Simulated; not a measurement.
## GdCo5: parallel and opposed starts

A self-consistent run ends on one state, which hangs on the start. Several orders of GdCo5 are therefore started and their energies compared.

Method: LDA with U = 6 eV on Gd f; plane-wave spin-polarised DFT, collinear, default PAW files, self-consistent single point.

Most raw output is cut from this account.

In doubt: warnings of the run leave room for a lower electronic state (step 3), so energies may not be the lowest and differences between runs may mislead.

## 1. Starting point

The structure is hexagonal, space group P6/mmm (No. 191). The conventional cell has a = 4.960 Å, b = 4.960 Å, c = 3.989 Å, α = 90.00°, β = 90.00°, γ = 120.00°. Nearest to Gd lie 18 Co at 2.86 to 3.18 Å. Nearest to Co lie 8 Co at 2.46 to 2.48 Å and 4 Gd at 3.18 Å. Nearest to Co lie 9 Co at 2.46 to 2.86 Å and 3 Gd at 2.86 Å. Farther neighbours are not listed.

Structure file:

```cif
data_structure
_symmetry_space_group_name_H-M 'P 1'
_symmetry_Int_Tables_number 1
_cell_length_a 4.9600
_cell_length_b 4.9600
_cell_length_c 3.9890
_cell_angle_alpha 90.000
_cell_angle_beta 90.000
_cell_angle_gamma 120.000
_cell_volume 84.99
loop_
_atom_site_label
_atom_site_type_symbol
_atom_site_fract_x
_atom_site_fract_y
_atom_site_fract_z
_atom_site_occupancy
Gd1 Gd 0.00000 0.00000 0.00000 1
Co2 Co 0.50000 0.00000 0.50000 1
Co3 Co 0.50000 0.50000 0.50000 1
Co4 Co 0.00000 0.50000 0.50000 1
Co5 Co 0.33333 0.66667 0.00000 1
Co6 Co 0.66667 0.33333 0.00000 1
```

## 2. Run 1 (ferro ++++++)

A self-consistent run from these starting moments shows which magnetic state they lead to.

All moments start parallel, the simplest order.

input.yaml

```yaml
crystal:
  lattice:
    - [4.96, 0.0, 0.0]
    - [-2.48, 4.2954860028, 0.0]
    - [0.0, 0.0, 3.989]
  atoms:
    - { symbol: Gd, position: [0.0, 0.0, 0.0], spin: 7.0 }
    - { symbol: Co, position: [0.5, 0.0, 0.5], spin: 2.0 }
    - { symbol: Co, position: [0.5, 0.5, 0.5], spin: 2.0 }
    - { symbol: Co, position: [0.0, 0.5, 0.5], spin: 2.0 }
    - { symbol: Co, position: [0.3333333333, 0.6666666667, 0.0], spin: 2.0 }
    - { symbol: Co, position: [0.6666666667, 0.3333333333, 0.0], spin: 2.0 }
magnetization:
  spin_polarized: true
kpoints:
  mp_grid: { grid: [8, 8, 8] }
hamiltonian:
  xc: lda
  hubbard:
    sites: [{ species: Gd, l: f, u_eff: 6.0 }]
    projectors: ortho-atomic
scf:
  occupations: { method: fermi_dirac, width: 0.15 }
checkpoint:
  write: ground.run
  compress: false
  write_wavefunctions: false
  write_every: 100000
```

Run with:

```bash
> dft run input.yaml --threads 4 --pin off --max-ram 8192MiB --backend cpu --events-out ev --progress --plain --runs-dir out
```

Elapsed: 55 s, on 4 threads of Arm Neoverse V1, shared host; peak memory 1 GiB.

Site moment by atom:

| atom | site moment (μB) |
| --- | --- |
| Gd1 | 7.16 |
| Co2 | -1.48 |
| Co3 | -1.48 |
| Co4 | -1.48 |
| Co5 | -1.48 |
| Co6 | -1.48 |

The run ends ferrimagnetic, with moments up to 7.16 μB; some typed moments turned over.

## 3. Run 2 (ferri ++++−−)

Opposed moments come next; the k mesh has the same density, so that energies compare.

input.yaml, the sections that differ from step 2:

```yaml
crystal:
  lattice:
    - [4.96, 0.0, 0.0]
    - [-2.48, 4.2954860028, 0.0]
    - [0.0, 0.0, 3.989]
  atoms:
    - { symbol: Gd, position: [0.0, 0.0, 0.0], spin: 7.0 }
    - { symbol: Co, position: [0.5, 0.0, 0.5], spin: 2.0 }
    - { symbol: Co, position: [0.5, 0.5, 0.5], spin: 2.0 }
    - { symbol: Co, position: [0.0, 0.5, 0.5], spin: 2.0 }
    - { symbol: Co, position: [0.3333333333, 0.6666666667, 0.0], spin: -2.0 }
    - { symbol: Co, position: [0.6666666667, 0.3333333333, 0.0], spin: -2.0 }
output:
  write_density: true
  write_potential: true
  elf: true
  volumetric_format: npy
# magnetization, kpoints, hamiltonian, scf, checkpoint: as in step 2
```

Wall time 2.8 min (4 threads); peak memory 1.2 GiB.

Site moment by atom:

| atom | site moment (μB) |
| --- | --- |
| Gd1 | 7.16 |
| Co2 | -1.48 |
| Co3 | -1.48 |
| Co4 | -1.48 |
| Co5 | -1.48 |
| Co6 | -1.48 |

The run ends ferrimagnetic, with moments up to 7.16 μB; some typed moments turned over.

Spin density in the ab plane at fractional z = 0.000, with atoms of Gd and Co within 0.2 Å of it.

Ten even steps from '_' (-4 e/Å³) to '@' (14 e/Å³), each cell a mean:
```
##--::::::::::::::::::::==##
--::::::::::::::::::::::--==
::::::::::::::::::::::::::::
::::::::......::::::::::::::
::::::..____::::::::::::::::
::::::....::::::::::::::::::
::::::::::::::::::::::::::::
::::::::::::::::::::..::::::
::::::::::::::::::__..::::::
::::::::::::::::..__..::::::
::::::::::::::::....::::::::
----::::::::::::::::::::::::
**++--::::::::::::::::::::--
@@**--::::::::::::::::::--##
```
Columns run along a (5.0 Å), rows up along b (5.0 Å). Atoms in or near the plane, at fractional coordinates: Gd at (0.00, 0.00), Co at (0.33, 0.67), Co at (0.67, 0.33).

Valence density in the ab plane at fractional z = 0.000, with atoms of Gd and Co within 0.2 Å of it. It is the smooth field of the valence electrons, not physical close to the nuclei.

Ten steps, logarithmic in the rise over the least value, from '_' (0 e/Å³) to '@' (40 e/Å³), each cell a mean:
```
**++::________________--++##
==::______......____..--++++
::____..--++==::______::----
____..==##%%**::________..__
____::**@@@@**..____________
____--**%%**::______________
____::====::______..::::..__
____......______::****==..__
______________::**@@%%++..__
____________..==%%@@##--____
..::....____..==****==..____
====--..____..::--::..____::
****==::________________::++
##**==..______________::==**
```
Columns run along a (5.0 Å), rows up along b (5.0 Å). Atoms in or near the plane, at fractional coordinates: Gd at (0.00, 0.00), Co at (0.33, 0.67), Co at (0.67, 0.33).

ELF in the ab plane at fractional z = 0.000, with atoms of Gd and Co within 0.2 Å of it. It is the smooth field of the valence electrons, not physical close to the nuclei.

Ten even steps from '_' (0.14) to '@' (0.96), each cell a mean:
```
++%%==____........____**%%++
##++..______________..**%%%%
--______..--::________==****
______::**@@++..________..__
....__++@@@@==__....________
::__..++%%==....::..______..
..____::::____....__..____..
::________....__..==++::__..
....____......__==@@@@--__..
__________..__::%%@@**..____
::==--..______::++++::______
##%%##--________..______..==
**##%%==__..______..____++%%
..**##::__..::..::..__--##++
```
Columns run along a (5.0 Å), rows up along b (5.0 Å). Atoms in or near the plane, at fractional coordinates: Gd at (0.00, 0.00), Co at (0.33, 0.67), Co at (0.67, 0.33).

## 4. Run 3 (antiferro q=(0,1/2,1/2) +−+−+−+−+−+−)

Wavevectors q are in fractions of the reciprocal vectors of the first cell as typed.

The cell is doubled to 12 atoms to hold this order.

input.yaml, the sections that differ from step 3:

```yaml
crystal:
  lattice:
    - [4.96, 0.0, 0.0]
    - [-4.96, 8.5909720056, 0.0]
    - [-2.48, 4.2954860028, 3.989]
  atoms:
    - { symbol: Gd, position: [0.0, 0.0, 0.0], spin: 7.0 }
    - { symbol: Gd, position: [0.0, 0.5, 0.0], spin: -7.0 }
    - { symbol: Co, position: [0.5, 0.75, 0.5], spin: 2.0 }
    - { symbol: Co, position: [0.5, 0.25, 0.5], spin: -2.0 }
    - { symbol: Co, position: [0.5, 0.0, 0.5], spin: 2.0 }
    - { symbol: Co, position: [0.5, 0.5, 0.5], spin: -2.0 }
    - { symbol: Co, position: [0.0, 0.0, 0.5], spin: 2.0 }
    - { symbol: Co, position: [0.0, 0.5, 0.5], spin: -2.0 }
    - { symbol: Co, position: [0.3333333333, 0.3333333334, 0.0], spin: 2.0 }
    - { symbol: Co, position: [0.3333333333, 0.8333333333, 0.0], spin: -2.0 }
    - { symbol: Co, position: [0.6666666667, 0.1666666666, 0.0], spin: 2.0 }
    - { symbol: Co, position: [0.6666666667, 0.6666666666, 0.0], spin: -2.0 }
kpoints:
  mp_grid: { grid: [8, 4, 8] }
# magnetization, hamiltonian, scf, checkpoint: as in step 3
# output: removed
```

It took 6.4 min on 4 threads; peak memory 3.4 GiB.

Residual by cycle:

cycle, log10 residual and a bar from the least value:
```
        1        1.4 #############################
        3        1.5 ##############################
        4        0.5 #######################
        6       -0.3 #################
        8        1.1 ###########################
       10       -0.6 ###############
       11        0.0 ###################
       13       -0.6 ###############
       15       -0.9 ############
       17       -1.5 #######
       18       -2.4 #
       20       -2.6
```

The run was cut off at its time limit.

After 20 cycles the residual stands at 0.0027.

The program's message: “Error: SIGTERM received: cancelled by the caller after 20 completed SCF iterations”

## 5. Start 4: antiferro q=(0,1/2,0) +−+−+−+−+−−+

The cell is doubled to 12 atoms to hold this order.

input.yaml, the sections that differ from step 4:

```yaml
crystal:
  lattice:
    - [4.96, 0.0, 0.0]
    - [-4.96, 8.5909720056, 0.0]
    - [0.0, 0.0, 3.989]
  atoms:
    - { symbol: Gd, position: [0.0, 0.0, 0.0], spin: 7.0 }
    - { symbol: Gd, position: [0.0, 0.5, 0.0], spin: -7.0 }
    - { symbol: Co, position: [0.5, 0.0, 0.5], spin: 2.0 }
    - { symbol: Co, position: [0.5, 0.5, 0.5], spin: -2.0 }
    - { symbol: Co, position: [0.5, 0.25, 0.5], spin: 2.0 }
    - { symbol: Co, position: [0.5, 0.75, 0.5], spin: -2.0 }
    - { symbol: Co, position: [0.0, 0.25, 0.5], spin: 2.0 }
    - { symbol: Co, position: [0.0, 0.75, 0.5], spin: -2.0 }
    - { symbol: Co, position: [0.3333333333, 0.3333333334, 0.0], spin: 2.0 }
    - { symbol: Co, position: [0.3333333333, 0.8333333333, 0.0], spin: -2.0 }
    - { symbol: Co, position: [0.6666666667, 0.1666666666, 0.0], spin: -2.0 }
    - { symbol: Co, position: [0.6666666667, 0.6666666666, 0.0], spin: 2.0 }
# magnetization, kpoints, hamiltonian, scf, checkpoint: as in step 4
```

Elapsed: 6.5 min, on 4 threads; peak memory 2.9 GiB.

Residual by cycle:

cycle, log10 residual and a bar from the least value:
```
        1        1.5 #############################
        3        1.6 ##############################
        5        0.4 ###################
        7        0.4 ###################
        9       -0.9 #######
       11        1.1 #########################
       13        0.0 ################
       15        0.6 #####################
       17       -1.7 
       19       -0.8 ########
       21       -0.8 ########
       23       -0.4 ############
```

The run was cut off at its time limit.

After 23 cycles the residual stands at 0.38.

## 6. Energies of the orders

Lowest of the starts tried; no proof of the ground state; «order kept» is no where a typed moment turned over or fell under 0.15 μB. Ranking, by row:

| typed order | final state | order kept | energy over the lowest (meV an atom) | energy (meV a magnetic atom) | largest moment (μB) | net moment (μB a cell) | atoms |
| --- | --- | --- | --- | --- | --- | --- | --- |
| ferri ++++-- | ferrimagnetic | no | 0 | 0 | 7.163 | 0.3 | 6 |
| ferro ++++++ | ferrimagnetic | no | 0 | 0 | 7.163 | 0.3 | 6 |

## 7. Results

| Quantity | Value |
| --- | --- |
| lowest state found | ferrimagnetic (typed ferri ++++−−) |
| largest site moment in that state | 7.16 μB |
| net moment a cell in that state | 0.3 μB |

What this shows: Of the runs that finished, the ferrimagnetic state from the start «ferri ++++−−» lies lowest, with moments up to 7.16 μB. Not in the ranking, since the run did not finish: «antiferro q=(0,1/2,1/2) +−+−+−+−+−+−» and «antiferro q=(0,1/2,0) +−+−+−+−+−−+».

**Limits.** Only free energies at a smearing of 0.15 eV are compared; with states at the Fermi level the differences shift at zero width. Only 1 distinct collinear end states were compared; further patterns, canted and longer-period orders are not in the ranking. The cell is a database entry; whether it is the phase that this substance takes at low temperature was not checked, so the results belong to this structure alone. The 4f shell is half filled, so it carries no orbital moment to first order.

[Logs and program files are shortened in this print: banners, set-up blocks, solver, clock and traceback lines can be left out without a mark of their own.]

[Logs are printed without paths, hosts, clocks, repeated set-up lines and the standing remarks that a program may print on its own settings, such as how far it seeks lower states.]

[Hosts, paths, dates, database ids (printed as entryN), source tags and the programs' standing remarks are cut or masked in the printed files.]

[Where a cell is said to come from a database of computed structures, the database is the Materials Project.]
